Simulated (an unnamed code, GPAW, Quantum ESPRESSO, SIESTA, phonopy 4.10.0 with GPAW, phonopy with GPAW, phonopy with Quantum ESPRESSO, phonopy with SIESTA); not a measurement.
# HgBr (Kuzminite): zone-centre modes from displaced atoms, part 2 of 3

Aim: the zone-centre modes of HgBr (Kuzminite) from the forces on displaced atoms, in more than one program.

Quantum ESPRESSO 7.5; DFT LDA, plane waves, GBRV ultrasoft pseudopotentials (first level; the others are named where they enter).

So far, highest optical zone-centre mode (no LO-TO term) (cm⁻¹): step 5 (force constants by phonopy, Quantum ESPRESSO LDA (own cell)) 212.

The database entry behind the starting cell is an old determination (1926), so it need not match the best structure at ambient conditions.

## Step 7: Displaced cells, GPAW LDA (own cell)

Level of this step: DFT LDA, scalar-relativistic, plane waves, GPAW PAW setups (GPAW).

The input, forces.py:

```python
import os
import numpy as np
from ase.io import read, write
from gpaw import GPAW, PW, FermiDirac
from glob import glob
from ase.parallel import parprint, world

def calculator(label):
    return GPAW(mode=PW(600), xc='LDA', kpts={'size': (8, 8, 8), 'gamma': True}, occupations=FermiDirac(0.01),
                convergence={'forces': 1e-4, 'density': 1e-7}, maxiter=200, txt=label + '.txt')

forces = []
for name in sorted(glob('POSCAR-*')):
    atoms = read(name, format='vasp')
    atoms.calc = calculator(name.replace('POSCAR', 'disp'))
    forces.append(atoms.get_forces())
    parprint(name, 'energy', round(atoms.get_potential_energy(), 6), 'eV  largest force', round(float(abs(forces[-1]).max()), 5), 'eV/A', flush=True)
if world.rank == 0:
    np.save('forces.npy', np.array(forces))
```

The input, POSCAR:

```
Hg Br
 1.0000000000000000
    -2.2284257000000016    2.2284257000000030    5.5726683000000010
     2.2284256999999985   -2.2284257000000007    5.5726682999999992
     2.2284257000000007    2.2284257000000007   -5.5726683000000001
 Hg  Br 
   2   2
Direct
  0.1151953000000000  0.1151953000000000 -0.0000000000000000
  0.8848046999999999  0.8848046999999999 -0.0000000000000000
  0.3464113000000000  0.3464113000000000 -0.0000000000000000
  0.6535886999999999  0.6535886999999999 -0.0000000000000001
```

The input, displace.py:

```python
import phonopy
from phonopy.interface.calculator import read_crystal_structure, write_supercells_with_displacements

cell, info = read_crystal_structure('POSCAR', interface_mode='vasp')
ph = phonopy.Phonopy(cell, supercell_matrix=[1, 1, 1], primitive_matrix='P')
ph.generate_displacements(distance=0.02)
write_supercells_with_displacements('vasp', ph.supercell, ph.supercells_with_displacements)
ph.save('phonopy_disp.yaml')
print(len(ph.supercells_with_displacements), 'displaced supercells of', len(ph.supercell), 'atoms')
```

On the command line:

```console
$ python displace.py
$ mpirun -n 4 gpaw python forces.py
```

The program printed:

```text
POSCAR-001 energy -9.273786 eV  largest force 0.2681 eV/A
POSCAR-002 energy -9.273809 eV  largest force 0.27011 eV/A
POSCAR-003 energy -9.275195 eV  largest force 0.10149 eV/A
POSCAR-004 energy -9.275155 eV  largest force 0.10903 eV/A
```

Worked out from the results:

```
net force left over, by displaced cell : 0, 1.00e-5, 1.00e-5, 0 eV/Å
```

The largest force components lie between 0.10 and 0.27 eV/Å.

## Step 8: Force constants by phonopy, GPAW LDA (own cell)

The input, phonons.py:

```python
import numpy as np
import phonopy

ph = phonopy.load('phonopy_disp.yaml', produce_fc=False, is_nac=False)
f = np.load('forces.npy')
ph.forces = f - f.mean(axis=1, keepdims=True)
ph.produce_force_constants()
ph.symmetrize_force_constants()
ph.run_qpoints([[0, 0, 0]])
print('THz', np.round(ph.qpoints.frequencies[0], 3))
ph.set_irreps([0, 0, 0], degeneracy_tolerance=0.05)
ph.show_irreps()
```

On the command line:

```console
$ python phonons.py
```

The program printed:

```text
THz [-0.    -0.    -0.     0.952  0.952  1.578  1.578  2.894  2.894  3.81
  4.589  6.251]

-------------------------------
  Irreducible representations
-------------------------------
q-point: [0. 0. 0.]
Point group: 4/mmm
Point group at q-point: 4/mmm

Original rotation matrices:

     1         2         3         4         5         6
 --------  --------  --------  --------  --------  --------
  1  0  0  -1  0  0   0  1  0   0 -1  0   0  1 -1   0 -1  1
  0  1  0   0 -1  0   0  1 -1   0 -1  1   1  0 -1  -1  0  1
  0  0  1   0  0 -1  -1  1  0   1 -1  0   0  0 -1   0  0  1

     7         8         9        10        11        12
 --------  --------  --------  --------  --------  --------
  1  0 -1  -1  0  1  -1  0  0   1  0  0   0 -1  0   0  1  0
  1  0  0  -1  0  0  -1  0  1   1  0 -1  -1  0  0   1  0  0
  1 -1  0  -1  1  0  -1  1  0   1 -1  0   0  0 -1   0  0  1

    13        14        15        16
 --------  --------  --------  --------
  0 -1  1   0  1 -1  -1  0  1   1  0 -1
  0 -1  0   0  1  0   0 -1  1   0  1 -1
  1 -1  0  -1  1  0   0  0  1   0  0 -1

Transformation matrix:

-0.500  0.500  0.500
 0.500 -0.500  0.500
 0.500  0.500 -0.500

Rotation matrices after transformation matrix:

     E         i        C4        S4        C2        sgh
 --------  --------  --------  --------  --------  --------
  1  0  0  -1  0  0   0 -1  0   0  1  0  -1  0  0   1  0  0
  0  1  0   0 -1  0   1  0  0  -1  0  0   0 -1  0   0  1  0
  0  0  1   0  0 -1   0  0  1   0  0 -1   0  0  1   0  0 -1

    C4        S4        C2'       sgv      C2''       sgd
 --------  --------  --------  --------  --------  --------
  0  1  0   0 -1  0   1  0  0  -1  0  0   0 -1  0   0  1  0
 -1  0  0   1  0  0   0 -1  0   0  1  0  -1  0  0   1  0  0
  0  0  1   0  0 -1   0  0 -1   0  0  1   0  0 -1   0  0  1

    C2'       sgv      C2''       sgd
 --------  --------  --------  --------
 -1  0  0   1  0  0   0  1  0   0 -1  0
  0  1  0   0 -1  0   1  0  0  -1  0  0
  0  0 -1   0  0  1   0  0 -1   0  0  1

Character table:

  1 (  -0.000): Not found. Try adjusting tolerance value in IRREPS.
    ( 3,   0.0) ( 3, 180.0) ( 1,   0.0) ( 1, 180.0) ( 1, 180.0) ( 1,   0.0)
    ( 1,   0.0) ( 1, 180.0) ( 1, 180.0) ( 1,   0.0) ( 1, 180.0) ( 1,   0.0)
    ( 1, 180.0) ( 1,   0.0) ( 1, 180.0) ( 1,   0.0)

  4 (   0.952): Eg
    ( 2,   0.0) ( 2,   0.0) ( 0,   0.0) ( 0,   0.0) ( 2, 180.0) ( 2, 180.0)
    ( 0,   0.0) ( 0,   0.0) ( 0,   0.0) ( 0,   0.0) ( 0,   0.0) ( 0,   0.0)
    ( 0,   0.0) ( 0,   0.0) ( 0,   0.0) ( 0,   0.0)

  6 (   1.578): Eu
    ( 2,   0.0) ( 2, 180.0) ( 0,   0.0) ( 0,   0.0) ( 2, 180.0) ( 2,   0.0)
    ( 0,   0.0) ( 0,   0.0) ( 0,   0.0) ( 0,   0.0) ( 0,   0.0) ( 0,   0.0)
    ( 0,   0.0) ( 0,   0.0) ( 0,   0.0) ( 0,   0.0)

  8 (   2.894): Eg
    ( 2,   0.0) ( 2,   0.0) ( 0,   0.0) ( 0,   0.0) ( 2, 180.0) ( 2, 180.0)
    ( 0,   0.0) ( 0,   0.0) ( 0,   0.0) ( 0,   0.0) ( 0,   0.0) ( 0,   0.0)
    ( 0,   0.0) ( 0,   0.0) ( 0,   0.0) ( 0,   0.0)

 10 (   3.810): A1g
    ( 1,   0.0) ( 1,   0.0) ( 1,   0.0) ( 1,   0.0) ( 1,   0.0) ( 1,   0.0)
    ( 1,   0.0) ( 1,   0.0) ( 1,   0.0) ( 1,   0.0) ( 1,   0.0) ( 1,   0.0)
    ( 1,   0.0) ( 1,   0.0) ( 1,   0.0) ( 1,   0.0)

 11 (   4.589): A2u
    ( 1,   0.0) ( 1, 180.0) ( 1,   0.0) ( 1, 180.0) ( 1,   0.0) ( 1, 180.0)
    ( 1,   0.0) ( 1, 180.0) ( 1, 180.0) ( 1,   0.0) ( 1, 180.0) ( 1,   0.0)
    ( 1, 180.0) ( 1,   0.0) ( 1, 180.0) ( 1,   0.0)

 12 (   6.251): A1g
    ( 1,   0.0) ( 1,   0.0) ( 1,   0.0) ( 1,   0.0) ( 1,   0.0) ( 1,   0.0)
    ( 1,   0.0) ( 1,   0.0) ( 1,   0.0) ( 1,   0.0) ( 1,   0.0) ( 1,   0.0)
    ( 1,   0.0) ( 1,   0.0) ( 1,   0.0) ( 1,   0.0)
```

Numbers from this step:

* highest optical zone-centre mode (no LO-TO term): 208.5 cm⁻¹
* lowest optical zone-centre mode: 31.75 cm⁻¹

No LO-TO term; unit eigenvectors of the mass-weighted matrix. The modes at Γ (shares of kinetic energy by element, %):

```
mode  frequency (cm⁻¹)  Hg %  Br %
   1               0.0    72    28
   2               0.0    72    28
   3               0.0    72    28
   4              31.8   100     0
   5              31.8   100     0
   6              52.6    28    72
   7              52.6    28    72
   8              96.5     0   100
   9              96.5     0   100
  10             127.1    30    70
  11             153.1    28    72
  12             208.5    70    30
```

The highest optical mode goes from 212 cm⁻¹ in the first level to 209 cm⁻¹, in a cell 0.4 % larger, which alone would push it that way.

## Step 9: The two compared: Quantum ESPRESSO LDA GBRV ultrasoft 40 (own cell) and GPAW LDA 600 (own cell)

Modes are matched by rank at each shared wavevector, so modes of unlike symmetry can be paired where their order differs.

Worked out from the results:

```yaml
root_mean_square_difference: 2.09 cm⁻¹
largest_difference: 3.46 cm⁻¹
```

Mode numbers are those of the first run; the acoustic modes at Γ are left out. Frequencies side by side, by row:

```
q (reciprocal lattice)  mode  Quantum ESPRESSO LDA GBRV ultrasoft 40 (own cell) (cm⁻¹)  GPAW LDA 600 (own cell) (cm⁻¹)
                 0 0 0     4                                                     34.23                           31.75
                 0 0 0     5                                                     34.23                           31.75
                 0 0 0     6                                                     54.05                           52.65
                 0 0 0     7                                                     54.05                           52.65
                 0 0 0     8                                                     96.74                           96.53
                 0 0 0     9                                                     96.74                           96.53
                 0 0 0    10                                                     128.6                           127.1
                 0 0 0    11                                                       156                           153.1
                 0 0 0    12                                                       212                           208.5
```

The largest difference on the solved modes is 3.5 cm⁻¹, 1.6 % of the first level's highest frequency, between 212 and 209 cm⁻¹ as paired by rank.

## Step 10: The level's own cell, SIESTA LDA DZP

A level has its own equilibrium cell, which is sought here; levels that aren't relaxed below take the first one's cell. Strictly confined atomic orbitals (DZP) keep the basis small; forces then carry an error of the basis and a ripple from the real-space grid.

This step: DFT LDA, numerical atomic orbitals (DZP), PseudoDojo norm-conserving pseudopotentials converted to PSML (SIESTA 5.4.2).

The input, relax.py:

```python
import os
import numpy as np
from ase.io import read, write
from ase.units import Rydberg
from ase.calculators.siesta import Siesta
from ase.calculators.siesta.parameters import Species
from ase.constraints import FixSymmetry
from ase.optimize import BFGS
from ase.filters import FrechetCellFilter

def calculator(label):
    return Siesta(label='siesta', directory=label, command='mpirun -n 4 siesta < PREFIX.fdf > PREFIX.out', xc='PW92', basis_set='DZP',
                  energy_shift=0.005 * Rydberg, mesh_cutoff=800 * Rydberg, spin='non-polarized', pseudo_path=os.path.abspath('pseudo'), symlink_pseudos=True,
                  species=[Species(symbol=e, basis_set='DZP', pseudopotential=e + '.psml') for e in ['Hg', 'Br']],
                  fdf_arguments={'kgrid.MonkhorstPack': ['8 0 0 0.0', '0 8 0 0.0', '0 0 8 0.0'], 'SCF.DM.Tolerance': 1e-6, 'MaxSCFIterations': 200, 'SCF.MustConverge': True,
                                 'ElectronicTemperature': '0.01 eV', 'SCF.Mixer.Weight': 0.2, 'SCF.Mixer.History': 8, 'Diag.ParallelOverK': True,
                                 'Grid.CellSampling': ['0.5 0.5 0.0', '0.5 0.0 0.5', '0.0 0.5 0.5']})

atoms = read('POSCAR')
atoms.set_constraint(FixSymmetry(atoms, symprec=1e-3))
atoms.calc = calculator('relax')
opt = BFGS(FrechetCellFilter(atoms), trajectory='relax.traj')
if not opt.run(fmax=0.002, steps=80):
    raise RuntimeError('relaxation not converged')
print('cell', atoms.cell.cellpar().round(4), 'volume per atom', round(atoms.get_volume() / len(atoms), 4))
```

The input, POSCAR:

```
Hg Br
 1.0000000000000000
    -2.2300792999999985    2.2300793000000017    5.5411490000000008
     2.2300793000000017   -2.2300793000000003    5.5411490000000008
     2.2300793000000017    2.2300793000000030   -5.5411489999999990
 Hg  Br 
   2   2
Direct
  0.1154515000000000  0.1154515000000000 -0.0000000000000000
  0.8845484999999998  0.8845484999999998  0.0000000000000000
  0.3469603999999999  0.3469604000000000  0.0000000000000000
  0.6530396000000001  0.6530396000000001 -0.0000000000000000
```

On the command line:

```console
$ python relax.py
```

The program printed:

```text
[clock times left out]
Step          Energy          fmax
BFGS:    0    -9929.671478        0.614458
BFGS:    1    -9929.685435        0.598656
BFGS:    2    -9929.798239        0.496431
[...]
BFGS:   12    -9929.825060        0.011195
BFGS:   13    -9929.825066        0.000825
cell [  6.3828   6.3828   6.3828 141.3046 141.3046  55.8778] volume per atom 25.2154
```

Relaxation path:

```
step  energy less that of the first step (eV)  largest force (eV/Å)  volume (Å³)
   1                                   0.0000                0.3389       110.23
   2                                  -0.0140                0.2881       109.77
   3                                  -0.1268                0.4949       102.44
   4                                  -0.1346                0.2946       101.98
   5                                  -0.1426                0.1492       101.33
   6                                  -0.1439                0.1414       101.12
   7                                  -0.1474                0.1374       100.53
   8                                  -0.1486                0.0656       100.42
   9                                  -0.1497                0.0241       100.46
  10                                  -0.1511                0.0900       100.58
  11                                  -0.1528                0.1063       100.77
  12                                  -0.1535                0.0511       100.87
  13                                  -0.1536                0.0110       100.86
  14                                  -0.1536                0.0008       100.86
```

```
conventional cell, symmetrised  before   after  change
                         a (Å)   4.460   4.229  -5.2 %
                         b (Å)   4.460   4.229  -5.2 %
                         c (Å)  11.082  11.278  +1.8 %
              volume (Å³/atom)   27.56   25.22  -8.5 %
```

The atoms that moved most (Å, as changes of fractional coordinates times the final cell):

```
atom     dx     dy      dz  length
 Br4  0.000  0.000  -0.020   0.020
 Br3  0.000  0.000   0.020   0.020
 Hg2  0.000  0.000   0.019   0.019
 Hg1  0.000  0.000  -0.019   0.019
```

The relaxed structure:

```xyz
4
Lattice="-2.1146 2.1146 5.6389 2.1146 -2.1146 5.6389 2.1146 2.1146 -5.6389" Properties=species:S:1:pos:R:3 pbc="T T T"
Hg    0.0000    0.0000    1.2833
Hg    0.0000    0.0000    9.9945
Br    0.0000    0.0000    3.9327
Br    0.0000    0.0000    7.3451
```

Numbers from this step:

```yaml
volume_per_atom: 25.22 Å³
```

Its volume is 8.5 % below that of the first level, more than one functional should allow: the basis or the potentials of one of the two are at fault.

## Step 11: Forces on displaced atoms, SIESTA LDA DZP (own cell)

The input, forces.py:

```python
import os
import numpy as np
from ase.io import read, write
from ase.units import Rydberg
from ase.calculators.siesta import Siesta
from ase.calculators.siesta.parameters import Species
from glob import glob

def calculator(label):
    return Siesta(label='siesta', directory=label, command='mpirun -n 4 siesta < PREFIX.fdf > PREFIX.out', xc='PW92', basis_set='DZP',
                  energy_shift=0.005 * Rydberg, mesh_cutoff=800 * Rydberg, spin='non-polarized', pseudo_path=os.path.abspath('pseudo'), symlink_pseudos=True,
                  species=[Species(symbol=e, basis_set='DZP', pseudopotential=e + '.psml') for e in ['Hg', 'Br']],
                  fdf_arguments={'kgrid.MonkhorstPack': ['8 0 0 0.0', '0 8 0 0.0', '0 0 8 0.0'], 'SCF.DM.Tolerance': 1e-6, 'MaxSCFIterations': 200, 'SCF.MustConverge': True,
                                 'ElectronicTemperature': '0.01 eV', 'SCF.Mixer.Weight': 0.2, 'SCF.Mixer.History': 8, 'Diag.ParallelOverK': True,
                                 'Grid.CellSampling': ['0.5 0.5 0.0', '0.5 0.0 0.5', '0.0 0.5 0.5']})

forces = []
for name in sorted(glob('POSCAR-*')):
    atoms = read(name, format='vasp')
    atoms.calc = calculator(name.replace('POSCAR', 'disp'))
    forces.append(atoms.get_forces())
    print(name, 'energy', round(atoms.get_potential_energy(), 6), 'eV  largest force', round(float(abs(forces[-1]).max()), 5), 'eV/A', flush=True)
np.save('forces.npy', np.array(forces))
```

The input, POSCAR:

```
Hg Br
 1.0000000000000000
    -2.1146365000000018    2.1146365000000018    5.6389058000000007
     2.1146365000000000   -2.1146365000000014    5.6389058000000016
     2.1146365000000000    2.1146364999999996   -5.6389058000000016
 Hg  Br 
   2   2
Direct
  0.1137901000000000  0.1137901000000000 -0.0000000000000000
  0.8862099000000001  0.8862099000000000 -0.0000000000000001
  0.3487149000000000  0.3487149000000000 -0.0000000000000000
  0.6512851000000001  0.6512851000000000  0.0000000000000000
```

displace.py is that of step 7.

On the command line:

```console
$ python displace.py
$ python forces.py
```

The program printed:

```text
POSCAR-001 energy -9929.822358 eV  largest force 0.29943 eV/A
POSCAR-002 energy -9929.822278 eV  largest force 0.31052 eV/A
POSCAR-003 energy -9929.824047 eV  largest force 0.09931 eV/A
POSCAR-004 energy -9929.824016 eV  largest force 0.10525 eV/A
```

Numbers from this step:

```yaml
net_force_left_over_by_displaced_cell: 0.00152, 0.00164, 2.30e-4, 1.60e-4 eV/Å
```

The largest force components lie between 0.099 and 0.31 eV/Å.

(Part 2 of 3 ends here.)

[Host names and launcher messages were left out of these logs when they were recorded.]

[Logs are printed without paths, hosts, clocks, repeated set-up lines and the standing remarks that a program may print on its own settings, such as how far it seeks lower states.]

[Hosts, paths, dates, database ids (printed as entryN), source tags and the programs' standing remarks are cut or masked in the printed files.]
